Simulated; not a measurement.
**Band gap of CdBr2 (layers cut from the bulk crystal) from density functionals to GW**

Which level of theory is worth its cost for the gap of CdBr2 (layers cut from the bulk crystal)?

Program: an electronic-structure code. Level of theory: density functionals, hybrids and G0W0, plane waves, PAW. Results are calculated unless marked as measured.

### Step 1. The structure

The cell holds 6 atoms: 4 Br and 2 Cd. Cell: a = 3.917 Å, b = 3.917 Å, c = 41.600 Å, α = 90.0°, β = 90.0°, γ = 120.0°. It derives from CdBr2. Regions: layer 1, 3 atoms (2 Br and 1 Cd); layer 2, 3 atoms (2 Br and 1 Cd). Vacuum lies along c.

The structure was relaxed with PBEsol-D3(BJ). At the settings of the band run the largest force is still 0.05 eV/Å. The runs that relaxed it are not among those shown. The default PAW set here is soft_2. Its files were made with PBE. The Coulomb interaction is cut off across the vacuum.

### Step 2. PBEsol on the 6×6×1 mesh

Levels along a band path, at the cheap level, show where the edges lie and whether the meshes to come will hold them.

This step: DFT, PBEsol, plane waves, PAW.

File input.yaml:

```yaml
crystal:
  lattice:
    - [3.916923109, 0.0, 0.0]
    - [-1.9584615545, 3.392154917, 0.0]
    - [0.0, 0.0, 41.6]
  atoms:
    - { symbol: Br, position: [0.0, 0.0, 0.389218264] }
    - { symbol: Cd, position: [0.3333333333, 0.6666666667, 0.4270368517] }
    - { symbol: Br, position: [0.6666666667, 0.3333333333, 0.4646310689] }
    - { symbol: Br, position: [0.0, 0.0, 0.5353627557] }
    - { symbol: Cd, position: [0.6666666667, 0.3333333333, 0.572966404] }
    - { symbol: Br, position: [0.3333333333, 0.6666666667, 0.610781736] }
  periodic: [true, true, false]
kpoints:
  mp_grid: { grid: [6, 6, 1] }
  band_path:
    path:
      - [0, 0, 0]
      - [0.5, 0, 0]
      - [0.3333333333333, 0.3333333333333, 0]
      - [0, 0, 0]
    npoints: 10
hamiltonian:
  xc: pbesol
scf:
  occupations: { method: fermi_dirac, width: 0.02 }
  n_extra_bands: 6
output:
  eigenvalues: true
  forces: true
  stress: true
  write_density: true
  write_potential: true
  elf: true
  volumetric_format: npy
```

Started as:

```console
$ dft run input.yaml --threads 4 --pin off --max-ram 17510MiB --backend cpu --events-out ev --progress --plain --runs-dir out
```

Numbers of over 12 decimals in the logs are rounded to 6 here.

Log:

```text
scf.n_extra_bands = 6 over 34 filled bands (N_el = 68.0): the run solves 40 bands
Engine: dft, aarch64-unknown-linux-gnu
Pseudopotentials: kind: paw
Pseudopotential: Br, paw, valence charge 7, recommended cutoff 420 eV (normal), Br.paw
Pseudopotential: Cd, paw, valence charge 20, recommended cutoff 420 eV (normal), Cd.paw
Functional definition: PBEsol
  exchange = pbesol_x
  correlation = pbesol_c
Crystal: 6 atoms, lattice volume = 552.731 Å³
Basis set: ecut = 420 eV, 10939 PW (Γ), exchange–correlation on 54×54×576 points (8 copies of the dense FFT grid, shifted against one another)
Bands: 40, of which v1, the nominal top of the filled ones, is band 34 counted from 1 (33 counted from 0)
Symmetry: 6 space group operations
Space group: P3m1 (ITA 156), of the structure as read, at distance tolerance 8.2e-5 Å
k-points: 7 of 36 (time reversal used)
Non-local potential: Br, projectors of the file, l = 0: 2, l = 1: 2, l = 2: 2
Non-local potential: Cd, projectors of the file, l = 0: 3, l = 1: 2, l = 2: 2, l = 3: 1
PAW form: soft (Blöchl's): semilocal exchange-correlation on the pseudo side does not see the compensation charge
PAW frozen core: Br, regenerated for the run's functional, and the local potential with it (the file was generated under x = pbe(κ = 0.804, μ = 0.219515), c = pbe(β = 0.066725))
PAW frozen core: Cd, regenerated for the run's functional, and the local potential with it (the file was generated under x = pbe(κ = 0.804, μ = 0.219515), c = pbe(β = 0.066725))
PAW one-centre angular grid: Br, 110 points (default); XC on 64 Gauss nodes
PAW one-centre angular grid: Cd, 590 points (default); XC on 64 Gauss nodes
Initial density: superposition of atomic densities (neutral atoms: chi_scale 0, normalization atom), corrected by the library's trained network
Initial wavefunctions: pseudopotential atomic-orbital guess
Functional: x = pbesol(κ = 0.804, μ = 0.123457), c = pbesol(β = 0.046)
SCF iter   1: F=—  HF=-27319.108939 eV  |F-HF|=—  |Δ(HF+E_count)|=         —  Δρ=1.82e-3  dr2=2.22e-2  ethr=1.77e-3  ⟨swp⟩=21.9  Hψ=2069  notcnv=0
preconditioner: auto → Resta (q_TF=auto, 1.924 Å⁻¹)  ε∞=2.0  [insulator: Δε(μ)=3.045 eV  Ē_g=11.419 eV  σ=0.020 eV  W_gap=1.00  n_scr=66 (ndim 8)  ℏωp=11.4 eV  f_vac=0.696  D(μ)=0.00/eV (n_scr^D=0)  ε∞_Penn≈2.0  vacuum switching on, ρ_ref=9.5e-3 e/Å³]
SCF iter   2: F=—  HF=-27319.109134 eV  |F-HF|=—  |Δ(HF+E_count)|=   1.95e-4  Δρ=7.38e-4  dr2=2.75e-3  ethr=3.27e-5  ⟨swp⟩=3.6  Hψ=811  notcnv=0  defer=12
SCF iter   3: F=—  HF=-27319.108875 eV  |F-HF|=—  |Δ(HF+E_count)|=   2.59e-4  Δρ=2.15e-4  dr2=1.70e-4  ethr=4.04e-6  ⟨swp⟩=3.3  Hψ=656  notcnv=0  defer=12
SCF iter   4: F=—  HF=-27319.108908 eV  |F-HF|=—  |Δ(HF+E_count)|=   3.28e-5  Δρ=8.48e-5  dr2=4.61e-5  ethr=2.50e-7  ⟨swp⟩=2.1  Hψ=508  notcnv=0  defer=12
SCF iter   5: F=—  HF=-27319.109113 eV  |F-HF|=—  |Δ(HF+E_count)|=   2.05e-4  Δρ=1.71e-5  dr2=3.15e-6  ethr=6.78e-8  ⟨swp⟩=3.3  Hψ=589  notcnv=0  defer=12
SCF iter   6: F=—  HF=-27319.109114 eV  |F-HF|=—  |Δ(HF+E_count)|=   1.48e-6  Δρ=1.06e-5  dr2=1.74e-6  ethr=4.63e-9  ⟨swp⟩=2.9  Hψ=549  notcnv=0  defer=12
SCF iter   7: F=-27319.109114 eV  HF=-27319.109114 eV  |F-HF|=7.14e-8  |Δ(HF+E_count)|=   1.77e-7  Δρ=3.65e-6  dr2=5.64e-8  ethr=1.47e-10  ⟨swp⟩=24.9  Hψ=3250  notcnv=0
SCF 1 converged in 7 iterations: F = -27319.109114 eV  dr2 = 5.64e-8
[...]
NSCF: frozen V_eff on 31 k-points
WARN: The output density's exchange-correlation potential varies sharply where the density is thin. Do not read a vacuum level from v_tot or v_xc, or from such a field of the output density. On a cell that repeats whose density bears no net charge and no dipole along the vacuum's axis use v_es (v_loc + v_h of the components); under efield.dipole_correction with no amplitude use v_es + v_field, which holds any externa [...]
SCF converged after 7 iterations
Free energy (F): -27319.109114 eV
Harris-Foulkes:  -27319.109114 eV  (|F-HF|=7.14e-8)
Internal energy: -27319.109114 eV  (E = F + TS)
E sigma→0 (E₀):  -27319.109114 eV
Fermi energy:    -5.531836 eV
--- Per-component energies (eV) ---
  E_band       = -1906.748969
  E_kinetic    = 1543.369254
  E_local      = -219784.657982  (includes V_loc(G=0)·N_el)
  E_nonlocal   = 358.968676
  E_hartree    = 108980.919815
  E_xc         = -1395.385138
  E_vxc        = -855.341090  (∫ρ·V_xc dr)
  E_paw        = -16842.501031  (= ΣΔE_a)
  E_vpaw       = -1130.926758  (= ΣTr[D̂ρ^β])
  E_aug_tail   = 0.000023  (compensation charges beyond the density's cutoff)
  E_ewald      = 99819.124268
  E_core_change = 1.053001  (= ΣΔE_core)
  E_smearing   = -0.000000  (= −TS)
  E_closure    = 0.000000  (closes the sum)
  Σ components = -27319.109114   (vs F -27319.109114, Δ=0.00e0)
--- Forces (eV/Å), atoms counted from 1 ---
  atom   1  Br    -0.00000000    -0.00000000    -0.05075356
  atom   2  Cd     0.00000000     0.00000000    -0.05276984
  atom   3  Br     0.00000000     0.00000000    -0.02687152
  atom   4  Br     0.00000000     0.00000000     0.02702102
  atom   5  Cd    -0.00000000    -0.00000000     0.05266514
  atom   6  Br    -0.00000000    -0.00000000     0.05071233
  max |Σ_I F_I| component: 3.58e-6 eV/Å
--- 2D stress c σ (N/m, compression-positive) ---
        1.518907       0.000000       0.000000
        0.000000       1.518907       0.000000
        0.000000       0.000000       0.000000
  P = ½ c Tr σ = 1.5189 N/m
--- Band table (eV; the first three rows and the last of 7) ---
  k-point 0: bands = [... 30 lower, -7.1684, -7.1684, -7.0806, -7.0806, -4.0095, -3.2692, -1.8427 (-1.8427°), -1.8390 (-1.8390°), ... 2 higher]
  k-point 1: bands = [... 30 lower, -7.7882, -7.3554, -7.2345, -7.1072, -3.1529, -2.8421, -0.9974 (-0.9974°), -0.9435 (-0.9435°), ... 2 higher]
  k-point 2: bands = [... 30 lower, -7.7578, -7.3476, -7.3338, -7.1663, -3.1090, -2.8655, -1.1795, -0.8422, ... 2 higher]
  k-point 6: bands = [... 30 lower, -7.8964, -7.6555, -7.6486, -7.4048, -2.6844, -2.6471, -0.0500, 0.1652, ... 2 higher]
  ° read free of the cell's end (the report's vacuum.weakly_bound_levels)
```

Run time: 11 s. Hardware: 4 threads of Arm Neoverse V2, shared host; peak memory 1 GiB; 44 s of CPU time.

The column dr2 measures how far the density is from self-consistency, as an energy; F and HF (Harris–Foulkes) agree once it is small.

Numbers from this step:

```yaml
filled_bands: 34
gap: 3.071 eV
valence_top_at: Γ
conduction_bottom_at: Γ
least_direct_gap: 3.071 eV
cell_height: 41.6 Å
thickness_between_outer_atoms: 9.217 Å
ionisation_potential_top_face: 7.079 eV
electron_affinity_top_face: 4.008 eV
```

The gap is direct, at Γ.

### Step 3. PBEsol+SOC on the 6×6×1 mesh

The many-body steps leave out spin-orbit coupling, so its effect is taken from a two-component run, with twice the bands.

This step: DFT, PBEsol with spin-orbit coupling, plane waves, PAW.

input.yaml, the sections that differ from step 2:

```yaml
kpoints:
  mp_grid: { grid: [6, 6, 1] }
  band_path:
    path: [[0.0, 0.0, 0.0], [0.5, 0.0, 0.0], [0.3333333333, 0.3333333333, 0.0]]
    npoints: 1
scf:
  occupations: { method: fixed }
  n_extra_bands: 12
magnetization:
  noncollinear: true
  spin_orbit: true
output:
  eigenvalues: true
  forces: true
  stress: true
# crystal, hamiltonian: as in step 2
```

Log:

```text
[...]
non-collinear run that drives no moment, with spin-orbit: no starting moment large enough to seed its density (crystal.atoms[].spin), no starting occupations that ask for one, no magnetisation constraint and no magnetic field, so the semilocal B_xc is pinned to zero
Crystal: 6 atoms, lattice volume = 552.731 Å³
Basis set: ecut = 420 eV, 10939 PW (Γ), exchange–correlation on 54×54×576 points (8 copies of the dense FFT grid, shifted against one another)
Bands: 80, of which v1, the nominal top of the filled ones, is band 68 counted from 1 (67 counted from 0)
Symmetry: 6 space group operations + 6 with time reversal
[...]
k-points: 7 of 36 (time reversal used)
Projection manifold: j_resolved (fully-relativistic pseudo-atomic orbitals)
[...]
atom   3  Br     0.00000000     0.00000000    -0.02627732
  atom   4  Br     0.00000000     0.00000000     0.02637890
  atom   5  Cd    -0.00000000     0.00000000     0.05265074
  atom   6  Br    -0.00000000    -0.00000000     0.05126118
  max |Σ_I F_I| component: 7.07e-6 eV/Å
--- 2D stress c σ (N/m, compression-positive) ---
        1.517245       0.000000       0.000000
        0.000000       1.517245       0.000000
        0.000000       0.000000       0.000000
  P = ½ c Tr σ = 1.5172 N/m
--- Band table (eV; the first three rows and the last of 7) ---
  k-point 0: bands = [... 64 lower, -7.0036, -7.0036, -6.9147, -6.9147, -4.0012, -4.0012, -3.2602, -3.2602, ... 8 higher]
  k-point 1: bands = [... 64 lower, -7.2001, -7.1963, -7.0554, -7.0551, -3.1466, -3.1438, -2.8373, -2.8335, ... 8 higher]
  k-point 2: bands = [... 64 lower, -7.2988, -7.2615, -7.0881, -7.0790, -3.1079, -3.0976, -2.8663, -2.8534, ... 8 higher]
  k-point 6: bands = [... 64 lower, -7.5983, -7.5863, -7.4058, -7.3740, -2.6828, -2.6815, -2.6439, -2.6387, ... 8 higher]
  ° read free of the cell's end (the report's vacuum.weakly_bound_levels)
[key lines of the parts left out:]
SCF converged after 9 iterations
Magnetization: |M| = 0.0000 μB,  M = (+0.0000, +0.0000, +0.0000) μB
Free energy (F): -27325.800200 eV
Fermi energy:    -6.914714 eV
```

Wall time 39 s (4 threads); peak memory 2.9 GiB; 2.6 min of CPU time.

Numbers from this step:

```
gap                             : 2.913 eV
valence top at                  : Γ
conduction bottom at            : Γ
least direct gap                : 2.913 eV
cell height                     : 41.6 Å
thickness between outer atoms   : 9.217 Å
ionisation potential (top face) : 6.913 eV
electron affinity (top face)    : 3.999 eV
```

The gap stands −0.16 eV against PBEsol.

### Step 4. HSE06 on the 3×3×1 mesh

The screened hybrid is the usual rung above semilocal functionals: a quarter of exact exchange, cut off beyond a few ångström.

This step: DFT, HSE06, plane waves, PAW.

Changes to input.yaml since step 3:

```diff
@@ -14,3 +14,3 @@
 kpoints:
-  mp_grid: { grid: [6, 6, 1] }
+  mp_grid: { grid: [3, 3, 1] }
   band_path:
@@ -19,12 +19,7 @@
 hamiltonian:
-  xc: pbesol
+  xc: hse06
 scf:
   occupations: { method: fixed }
-  n_extra_bands: 12
-magnetization:
-  noncollinear: true
-  spin_orbit: true
+  n_extra_bands: 6
 output:
   eigenvalues: true
-  forces: true
-  stress: true
```

Log:

```text
[...]
exact exchange: scf.exx.singularity resolves to wigner_seitz, which cuts the screened interaction at the faces of the exchange supercell's Wigner-Seitz cell, so that each pair interacts once, at the shortest of its separations (the periodic images that this leaves out come, for a point-like exchange hole, to about 0.001 eV on a filled level). The cut falls within the interaction's reach, and what an exchange supercel [...]
[...]
Internal energy: -27661.912626 eV  (E = F + TS)
E sigma→0 (E₀):  -27661.912626 eV
Fermi energy:    -7.888980 eV
[...]
--- Band table (eV) ---
  k-point 0: bands = [... 30 lower, -7.9797, -7.9797, -7.8890, -7.8890, -3.4663, -2.7424, -1.2992, -1.2956, ... 2 higher]
  k-point 1: bands = [... 30 lower, -8.5822, -8.1594, -8.1392, -7.9697, -2.5454, -2.2958, -0.6540, -0.3278, ... 2 higher]
  k-point 2: bands = [... 30 lower, -8.7311, -8.4789, -8.4689, -8.2168, -2.1108, -2.0673, 0.5052, 0.7294, ... 2 higher]
  the weakly bound empty levels are not read free of the cell's end (exact_exchange)
[key lines of the parts left out:]
Free energy (F): -27661.912626 eV
```

Run time: 79 s. Hardware: 4 threads; peak memory 4 GiB.

This step gave:

| Quantity | Value |
| --- | --- |
| gap | 4.423 eV |
| valence top at | Γ |
| conduction bottom at | Γ |
| least direct gap | 4.423 eV |
| ionisation potential (top face) | 7.887 eV |
| electron affinity (top face) | 3.464 eV |

The gap stands +1.35 eV against PBEsol.

### Step 5. G0W0@PBEsol, 6×6×1 mesh, 657 empty bands, screening to 65 eV

Now the one-shot GW correction: screening in the RPA, then the self-energy of the levels asked for.

This step: G0W0 on PBEsol, plane waves, PAW.

Changes to input.yaml since step 4:

```diff
@@ -14,12 +14,13 @@
 kpoints:
-  mp_grid: { grid: [3, 3, 1] }
-  band_path:
-    path: [[0.0, 0.0, 0.0], [0.5, 0.0, 0.0], [0.3333333333, 0.3333333333, 0.0]]
-    npoints: 1
+  mp_grid: { grid: [6, 6, 1] }
 hamiltonian:
-  xc: hse06
+  xc: pbesol
 scf:
   occupations: { method: fixed }
-  n_extra_bands: 6
-output:
-  eigenvalues: true
+  convergence: { dr2_threshold: 1.0e-10 }
+gw:
+  n_empty_bands: 657
+  ecut_chi: 65.0
+  qp_bands: [v2, c2]
+  qp_kpoints: band_edges
+  screening: { model: contour_deformation }
```

Log:

```text
[...]
Crystal: 6 atoms, lattice volume = 552.731 Å³
Basis set: ecut = 420 eV, 10939 PW (Γ)
Bands: 41, of which v1, the nominal top of the filled ones, is band 34 counted from 1 (33 counted from 0)
[... 1 set-up line as in the run before ...]
[...]
k-points: 7 of 36 (time reversal used)
[...]
1    36     -2.8421   -10.8437    -3.3442   -15.3480  0.8101    -1.6656    -1.6821  root
[...]
6    33     -7.6487   -20.6397     2.5889   -17.0313  0.7751    -8.6877    -8.6680  root
     6    34     -7.4048   -20.9511     2.5405   -17.4055  0.7776    -8.4279    -8.4099  root
     6    35     -2.6844   -10.3667    -3.5307   -15.0993  0.8070    -1.4637    -1.4825  root
     6    36     -2.6471   -10.5229    -3.5457   -15.2861  0.8059    -1.4101    -1.4297  root
[key lines of the parts left out:]
SCF converged after 11 iterations
Free energy (F): -27319.109248 eV
Fermi energy:    -7.080619 eV
```

Wall time 17 min (4 threads); peak memory 9.8 GiB.

Numbers from this step:

```
bands summed                                 : 691
plane waves in the screening matrix          : 709
G0W0 gap on the mesh                         : 4.980 eV
k of the valence top                         : 0, 0, 0
k of the conduction bottom                   : 0, 0, 0
starting gap on the mesh                     : 3.071 eV
least direct G0W0 gap on the computed points : 4.980 eV
```

The gap on the mesh goes from 3.07 eV to 4.98 eV, a correction of +1.91 eV. Between the two edge states, bare exchange in place of the xc potential would open the gap by 7.46 eV, and correlation takes back 5.55 eV.

### Step 6. The ladder

Times are wall times on 4 threads of Arm Neoverse V2, shared host, good to a factor of about two. G0W0 rows are gaps on the mesh, lowered by the amount that the mesh misses the start's edges, a rough step that assumes the same correction there, and left as they are where G0W0 moved an edge. Each GW time includes its own self-consistent start, and the row with a band path holds that path's cost.

| level | mesh | empty bands, cutoff | gap (eV) | least direct gap (eV) | time |
| --- | --- | --- | --- | --- | --- |
| PBEsol | 6×6×1 | - | 3.07 | 3.07 | 11 s |
| PBEsol+SOC | 6×6×1 | - | 2.91 | 2.91 | 39 s |
| HSE06 | 3×3×1 | - | 4.42 | 4.42 | 79 s |
| G0W0@PBEsol | 6×6×1 | 657, 65 eV | 4.98 | - | 17 min |

### Step 7. Outcome

* PBEsol: 3.07 eV
* PBEsol+SOC: 2.91 eV
* HSE06: 4.42 eV
* G0W0@PBEsol: 4.98 eV (691 bands)
* how G0W0 is read: gap on the mesh, lowered by the amount that the mesh misses the start's edges, a rough step that assumes the same correction there
* known limits: not at the basis limit; coarse mesh for a sheet; no spin-orbit coupling

What this shows: No functional comes within 0.25 eV of G0W0@PBEsol. Of the functionals, HSE06 lies nearest G0W0@PBEsol (−0.56 eV), at 0.078 times its time. Spin-orbit coupling changes the PBEsol gap by −0.16 eV; only rows marked SOC hold it. Bands and cutoff are finite, so the gap is not at the basis limit. The miss can reach some tenths of an eV and take either sign; the mesh is an error of its own. The mesh in the plane is coarse for a sheet; gap and any exciton binding can still move on denser ones.

[Paths, hosts, dates, memory and timing lines, banners, echoed tables and standing remarks are left out of the program output.]

[Logs are printed without paths, hosts, clocks, repeated set-up lines and the standing remarks that a program may print on its own settings, such as how far it seeks lower states.]

[Runs of the session that timed out or met a known fault of the program may be left out.]

[Cells called generated may have been cut or substituted from an entry of the Crystallography Open Database or the Materials Project.]

[Hosts, paths, dates, database ids (printed as entryN), source tags and the programs' standing remarks are cut or masked in the printed files.]
